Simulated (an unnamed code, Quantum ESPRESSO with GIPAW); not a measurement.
# SiO2: telling polymorphs apart by 29Si NMR

All values are calculated: GIPAW with PBEsol, plane-wave PAW files from pslibrary 1.0.0 recipes, without spin-orbit coupling (Quantum ESPRESSO with GIPAW, a patched development version). Reference lines, from the same functional and files: 29Si: δ = (325.3 − σ), zero at TMS, fitted to 10 measured values, from Al2Si2O5(OH)4, BaSiO3, CaAl2Si2H4O10, Li2Si2O5, LiAlSi2O6, Na2Si2O5, SiO2 and SrLi2SiO4, with a scatter of 1.6 ppm r.m.s., with σ taken with the shape term of a sphere. Kinds of site that fitted badly were split off after the misses were seen, so the scatter is that of the points kept. Spans are on the shift scale, from tensors without the shape term.

Some cells are computed entries of the Materials Project and may be hypothetical forms.

5 structures of SiO2 from crystal databases, some of which may be hypothetical or stable only far from ambient conditions:

```csv
form,space group,atoms in the primitive cell,its edges (Å),geometry,Si sites
A,Imma,12,"7.03, 7.03, 7.03",atoms relaxed,"SiO4, Q4 (4 atoms)"
B,Im-3m,18,"7.74, 7.74, 7.74",atoms relaxed,"SiO4, Q4 (6 atoms)"
C,Pmma,18,"5.24, 7.44, 8.12",atoms relaxed,"SiO4, Q4 (4 atoms); SiO4, Q4 (2 atoms)"
D,I-4m2,15,"7.91, 7.91, 7.91",atoms relaxed,"SiO4, Q4 (1 atom); SiO4, Q4 (4 atoms)"
E,Pnnm,24,"4.96, 8.74, 8.68",atoms relaxed,"SiO4, Q4 (8 atoms)"
```

One of them gives these 29Si lines:

```csv
δ_iso (ppm),relative area,span (ppm)
-123.1,1,16.0
```

Simulated spectrum, 29Si MAS at 25 kHz, 20 T (169.3 MHz), lines broadened by 0.8 ppm; rigid lattice, with dipolar and J couplings left out: a single narrow line at -123.1 ppm.

Q: Which of the structures gives this set of lines?

Form A (Imma). The calculated lines of all forms:

```csv
form,δ_iso (ppm),relative area,span (ppm)
A,-123.1,1,16.0
B,-124.7,1,3.2
C,-120.0,2,14.2
C,-127.3,1,9.2
D,-97.9,1,8.9
D,-108.3,4,13.0
E,-112.9,1,10.2
```

What tells it apart: from B, the span (16 against 3 ppm); from C, the number of sites (1 against 2); from D, the number of sites (1 against 2); from E, the position, 10.2 ppm apart in the mean, several times the scatter of the reference line.

Wall times in the study that this comes from, which may hold more runs than are used here (PBEsol, SiO2), on shared hosts:

| program | run | atoms | k-mesh | cutoff | hardware | runs | wall time |
| --- | --- | --- | --- | --- | --- | --- | --- |
| unnamed code | SCF and fields at the nuclei | 12 to 24 | 4×2×2 to 4×4×4 | 420 eV | 4 threads of Arm Neoverse V1 | 4 | 2.9 to 9 s each |
| unnamed code | SCF and fields at the nuclei | 18 | 3×3×3 | 420 eV | 4 threads of Arm Neoverse V2 | 1 | 1.7 s |

Each time is that of one step. Some steps read the files of earlier runs, which need not all be listed here.

[Logs are printed without paths, hosts, clocks, repeated set-up lines and the standing remarks that a program may print on its own settings, such as how far it seeks lower states.]

[Hosts, paths, dates, database ids (printed as entryN), source tags and the programs' standing remarks are cut or masked in the printed files.]

[This study's Quantum ESPRESSO runs used a patched development version (8.0dev).]
